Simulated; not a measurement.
# The (210) face of bcc Li (12-atom slab): surface electronic structure, part 3 of 3

Aim: the bands that angle-resolved photoemission would see on the (210) face of bcc Li (12-atom slab), and the vacuum level.

DFT, PBEsol, plane-wave PAW, default files, scalar-relativistic.

So far, work function, upper face (eV): step 3 (relaxing the atoms) 3.05.

## 4. Layer-resolved bands, DOS and potential (continued)

Regions along c: top from 12.4 to 19.1 Å, middle from 9.4 to 12.2 Å. The top region's edge passes close to a layer, so the weights are only a guide.

States with weight above 0.08 nearest the zero at X of the zone, within the window kept, -3.3 to 3.2 eV (levels that the program groups as degenerate share a row):

```
E (eV)  weight, total  weight, top  weight, middle
 -1.02           2.00         0.46            0.96
 -0.36           2.00         0.85            0.22
  0.26           2.00         0.40            1.07
  0.56           2.00         0.77            0.43
  0.76           2.00         0.64            0.62
  1.11           2.00         0.76            0.40
  2.56           2.00         0.92            0.13
  3.12           2.00         0.76            0.39
```

States with weight above 0.08 nearest the zero at Γ of the zone, within the window kept, -3.3 to 3.2 eV (levels that the program groups as degenerate share a row):

```csv
E (eV),"weight, total","weight, top","weight, middle"
-1.65,1.00,0.33,0.32
-1.50,1.00,0.24,0.47
-1.40,1.00,0.25,0.47
-0.80,1.00,0.41,0.14
-0.76,1.00,0.42,0.12
-0.28,1.00,0.41,0.14
0.36,1.00,0.37,0.25
0.53,1.00,0.35,0.29
0.71,1.00,0.42,0.14
1.46,1.00,0.38,0.18
```

States with weight above 0.08 nearest the zero at Y of the zone, within the window kept, -3.3 to 3.2 eV (levels that the program groups as degenerate share a row):

| E (eV) | weight, total | weight, top | weight, middle |
| --- | --- | --- | --- |
| -2.02 | 1.00 | 0.41 | 0.13 |
| -1.22 | 1.00 | 0.32 | 0.36 |
| -0.82 | 1.00 | 0.37 | 0.24 |
| 0.08 | 1.00 | 0.42 | 0.12 |
| 0.28 | 1.00 | 0.38 | 0.19 |
| 0.34 | 1.00 | 0.24 | 0.46 |
| 0.68 | 1.00 | 0.36 | 0.23 |
| 0.91 | 1.00 | 0.43 | 0.12 |
| 1.45 | 1.00 | 0.34 | 0.29 |
| 1.83 | 1.00 | 0.42 | 0.13 |

States with weight above 0.08 nearest the zero at S of the zone, within the window kept, -3.3 to 3.2 eV (levels that the program groups as degenerate share a row):

```
E (eV)  weight, total  weight, top  weight, middle
 -0.66           2.00         0.51            0.85
 -0.56           2.00         0.40            1.08
 -0.10           2.00         0.82            0.27
  0.10           2.00         0.82            0.29
  0.78           2.00         0.72            0.52
  1.93           2.00         0.76            0.45
  2.81           2.00         0.85            0.24
```

The largest force component on a free atom is 0.012 eV/Å, so the atoms are at rest for these settings too. At the Fermi level the DOS is 7.87 states/eV a cell.

## 5. Maps in the surface zone

Analysers record intensity over the zone at fixed energy, so the same weights are taken on a square grid of wave vectors.

File input.yaml:

```yaml
crystal:
  lattice:
    - [3.5093, 0.0, 0.0]
    - [0.0, 7.8470333534, 0.0]
    - [0.0, 0.0, 21.6317366888]
  atoms:
    - { symbol: Li, position: [1.0, 0.3453277733, 0.6873977388] }
    - { symbol: Li, position: [0.5, 0.022507906, 0.6567761971] }
    - { symbol: Li, position: [1.0, 0.7041676616, 0.6218437319] }
    - { symbol: Li, position: [0.5, 0.4077859244, 0.5818722044] }
    - { symbol: Li, position: [1.0, 0.116666667, 0.554413338] }
    - { symbol: Li, position: [0.5, 0.816666667, 0.518137779] }
    - { symbol: Li, position: [1.0, 0.516666667, 0.481862221] }
    - { symbol: Li, position: [0.5, 0.216666667, 0.445586662] }
    - { symbol: Li, position: [1.0, 0.9255474096, 0.4181277956] }
    - { symbol: Li, position: [0.5, 0.6291656724, 0.3781562681] }
    - { symbol: Li, position: [1.0, 0.310825428, 0.3432238029] }
    - { symbol: Li, position: [0.5, -0.0119944393, 0.3126022612] }
kpoints:
  mp_grid: { grid: [10, 6, 1] }
scf:
  occupations: { method: fermi_dirac, width: 0.05 }
  n_extra_bands: 11
hamiltonian:
  xc: pbesol
  pseudopotentials: { kind: paw }
output:
  forces: true
  write_potential: true
  volumetric_format: []
  eigenstates:
    kpoints:
      - [0.3800401, -0.3862725, 0.0]
      - [0.4575351, -0.3862725, 0.0]
      - [-0.4649699, -0.3862725, 0.0]
      - [-0.3874749, -0.3862725, 0.0]
      - [-0.30998, -0.3862725, 0.0]
      - [-0.232485, -0.3862725, 0.0]
      # [... 73 more points ...]
      - [-0.077495, 0.0, 0.0]
      - [0.0, 0.0, 0.0]
    e_range: [-3.0, 1.5]
    unfold:
      supercell_matrix: [[1, 0, 0], [0, 1, 0], [0, 0, 1]]
      layers:
        axis: 3
        edges: [0.115571, 0.427449, 0.436518, 0.563482, 0.572551, 0.884429]
```

The run is started by

```bash
$ dft run input.yaml --threads 2 --pin off --max-ram 4096MiB --backend cpu --events-out ev --progress --plain --runs-dir out
```

Numbers of over 12 decimals in the logs are rounded to 6 here.

The log of the run:

```text
[...]
Crystal: 12 atoms, lattice volume = 595.686 Å³
Basis set: ecut = 420 eV, 11597 PW (Γ), exchange–correlation on 48×108×300 points (8 copies of the dense FFT grid, shifted against one another)
Bands: 29, of which v1, the nominal top of the filled ones, is band 18 counted from 1 (17 counted from 0)
Symmetry: 4 space group operations
[...]
k-points: 24 of 60
[...]
SCF iter   1: F=—  HF=-2434.182726 eV  |F-HF|=—  |Δ(HF+E_count)|=         —  Δρ=1.22e-3  dr2=7.20e-2  ethr=1.77e-3  ⟨swp⟩=11.8  Hψ=4901  notcnv=0  defer=11
[...]
SCF iter   6: F=-2434.173290 eV  HF=-2434.173290 eV  |F-HF|=1.33e-8  |Δ(HF+E_count)|=   4.90e-7  Δρ=1.78e-6  dr2=8.13e-8  ethr=2.78e-10  ⟨swp⟩=19.6  Hψ=4919  notcnv=0
SCF 1 converged in 6 iterations: F = -2434.173290 eV  dr2 = 8.13e-8
[...]
SCF converged after 6 iterations
Free energy (F): -2434.173290 eV
[...]
Internal energy: -2434.105185 eV  (E = F + TS)
E sigma→0 (E₀):  -2434.139238 eV
Entropy (-TS):   -0.068106 eV (-5.675 meV/atom)
Fermi energy:    -1.229738 eV
[...]
--- Forces (eV/Å), atoms counted from 1 ---
  atom   1  Li     0.00000000     0.00935965    -0.00170962
  atom   2  Li     0.00000000     0.00048432    -0.00490896
  atom   3  Li     0.00000000    -0.00296968    -0.00152849
  atom   4  Li     0.00000000     0.00522890     0.01186579
  atom   5  Li     0.00000000    -0.04500062    -0.02870562
  atom   6  Li     0.00000000    -0.00232663     0.07903542
  atom   7  Li     0.00000000     0.00232663    -0.07903542
  atom   8  Li     0.00000000     0.04500062     0.02870562
  atom   9  Li     0.00000000    -0.00522890    -0.01186579
  atom  10  Li     0.00000000     0.00296968     0.00152849
  atom  11  Li     0.00000000    -0.00048432     0.00490896
  atom  12  Li     0.00000000    -0.00935965     0.00170962
  max |Σ_I F_I| component: 1.30e-18 eV/Å
--- Band table (eV; the first three rows and the last of 24) ---
  k-point 0: bands = [... 14 lower, -2.8746, -2.7258, -2.6315, -2.0268, -1.9877, -1.5083, -0.8688, -0.6953, ... 7 higher]
  k-point 1: bands = [... 14 lower, -3.2933, -2.7494, -2.5178, -2.0743, -1.5902, -1.3590, -1.2411, -0.4997, ... 7 higher]
  k-point 2: bands = [... 14 lower, -3.6602, -3.0074, -2.5683, -1.8337, -1.4102, -1.2811, -0.8054, -0.5915, ... 7 higher]
  k-point 23: bands = [... 14 lower, -1.7892, -1.7892, -1.3252, -1.3252, -1.1326, -1.1326, -0.4472, -0.4472, ... 7 higher]
```

Run time: 40 s. Hardware: 2 threads of Intel Xeon Platinum 8488C (Sapphire Rapids), shared host; peak memory 1.1 GiB.

A(k, E = +0.00 eV), top over kx and ky. Zero: Fermi level; centre [0, 0, 0]; axes [1, 0, 0], [0, 1, 0].

Values in eV⁻¹, 12 rows by 16 columns, each cell a mean:
```
1.68 2.15 2.59 1.29 0.33 0.36 1.14 1.80 1.80 1.14 0.36 0.33 1.29 2.59 2.15 1.68
0.80 2.16 2.19 1.23 0.62 0.85 1.14 0.54 0.54 1.14 0.85 0.62 1.23 2.19 2.16 0.80
1.93 2.07 2.45 1.20 0.46 1.01 1.40 1.34 1.34 1.40 1.01 0.46 1.20 2.45 2.07 1.93
1.13 1.65 1.76 1.23 0.91 0.64 0.96 1.03 1.03 0.96 0.64 0.91 1.23 1.76 1.65 1.13
1.36 1.99 2.20 1.65 0.59 0.34 0.99 1.80 1.80 0.99 0.34 0.59 1.65 2.20 1.99 1.36
1.01 1.88 2.40 1.92 1.41 0.68 1.35 1.74 1.74 1.35 0.68 1.41 1.92 2.40 1.88 1.01
1.01 1.88 2.40 1.92 1.41 0.68 1.35 1.74 1.74 1.35 0.68 1.41 1.92 2.40 1.88 1.01
1.36 1.99 2.20 1.65 0.59 0.34 0.99 1.80 1.80 0.99 0.34 0.59 1.65 2.20 1.99 1.36
1.13 1.65 1.76 1.23 0.91 0.64 0.96 1.03 1.03 0.96 0.64 0.91 1.23 1.76 1.65 1.13
1.93 2.07 2.45 1.20 0.46 1.01 1.40 1.34 1.34 1.40 1.01 0.46 1.20 2.45 2.07 1.93
0.80 2.16 2.19 1.23 0.62 0.85 1.14 0.54 0.54 1.14 0.85 0.62 1.23 2.19 2.16 0.80
1.68 2.15 2.59 1.29 0.33 0.36 1.14 1.80 1.80 1.14 0.36 0.33 1.29 2.59 2.15 1.68
```
Columns: kx (Å⁻¹) from -1.11 to 1.11; rows upwards: ky (Å⁻¹) from -1.11 to 1.11.

A(k, E = -0.50 eV), top over kx and ky. Zero: Fermi level; centre [0, 0, 0]; axes [1, 0, 0], [0, 1, 0].

Values in eV⁻¹, 12 rows by 16 columns, each cell a mean:
```
0.57 2.46 1.66 0.94 0.87 0.69 1.13 0.33 0.33 1.13 0.69 0.87 0.94 1.66 2.46 0.57
0.48 0.88 0.61 0.61 1.38 0.72 0.80 0.58 0.58 0.80 0.72 1.38 0.61 0.61 0.88 0.48
0.51 0.98 1.00 0.48 0.99 0.88 0.48 0.72 0.72 0.48 0.88 0.99 0.48 1.00 0.98 0.51
0.89 1.89 2.06 0.64 0.91 0.27 0.78 1.03 1.03 0.78 0.27 0.91 0.64 2.06 1.89 0.89
1.45 2.04 2.53 1.62 0.75 0.32 0.59 0.47 0.47 0.59 0.32 0.75 1.62 2.53 2.04 1.45
0.27 0.77 0.55 0.53 1.21 0.57 0.77 0.34 0.34 0.77 0.57 1.21 0.53 0.55 0.77 0.27
0.27 0.77 0.55 0.53 1.21 0.57 0.77 0.34 0.34 0.77 0.57 1.21 0.53 0.55 0.77 0.27
1.45 2.04 2.53 1.62 0.75 0.32 0.59 0.47 0.47 0.59 0.32 0.75 1.62 2.53 2.04 1.45
0.89 1.89 2.06 0.64 0.91 0.27 0.78 1.03 1.03 0.78 0.27 0.91 0.64 2.06 1.89 0.89
0.51 0.98 1.00 0.48 0.99 0.88 0.48 0.72 0.72 0.48 0.88 0.99 0.48 1.00 0.98 0.51
0.48 0.88 0.61 0.61 1.38 0.72 0.80 0.58 0.58 0.80 0.72 1.38 0.61 0.61 0.88 0.48
0.57 2.46 1.66 0.94 0.87 0.69 1.13 0.33 0.33 1.13 0.69 0.87 0.94 1.66 2.46 0.57
```
Columns: kx (Å⁻¹) from -1.11 to 1.11; rows upwards: ky (Å⁻¹) from -1.11 to 1.11.

Levels are drawn here with a half width of 0.05 eV, so heights of A(k,E) don't compare between steps with other widths.

In the map at +0.00 eV the intensity peaks 0.14 Å⁻¹ from the map's centre (the map runs past the first zone), and 64 % of the points pass 30 % of that peak; the grid step of 0.14 Å⁻¹ is coarse against sharp contours.

## 6. Results

```yaml
work_function: 3.02 eV
```

**Reading.** The Fermi level of the (210) face of bcc Li (12-atom slab) lies 3.02 eV below the vacuum. These regions are too coarse for a count of the upper face's surface states. The slab's own atoms span 8.1 Å, so bulk bands appear as a few quantum-well levels, and states of the two faces can mix.

[Logs are printed without paths, hosts, clocks, repeated set-up lines and the standing remarks that a program may print on its own settings, such as how far it seeks lower states.]

[Hosts, paths, dates, database ids (printed as entryN), source tags and the programs' standing remarks are cut or masked in the printed files.]

[Maps of the electrostatic potential energy from the program leave out the sawtooth potential of an applied field or a dipole correction, so their vacuum need not be flat; work functions include it.]
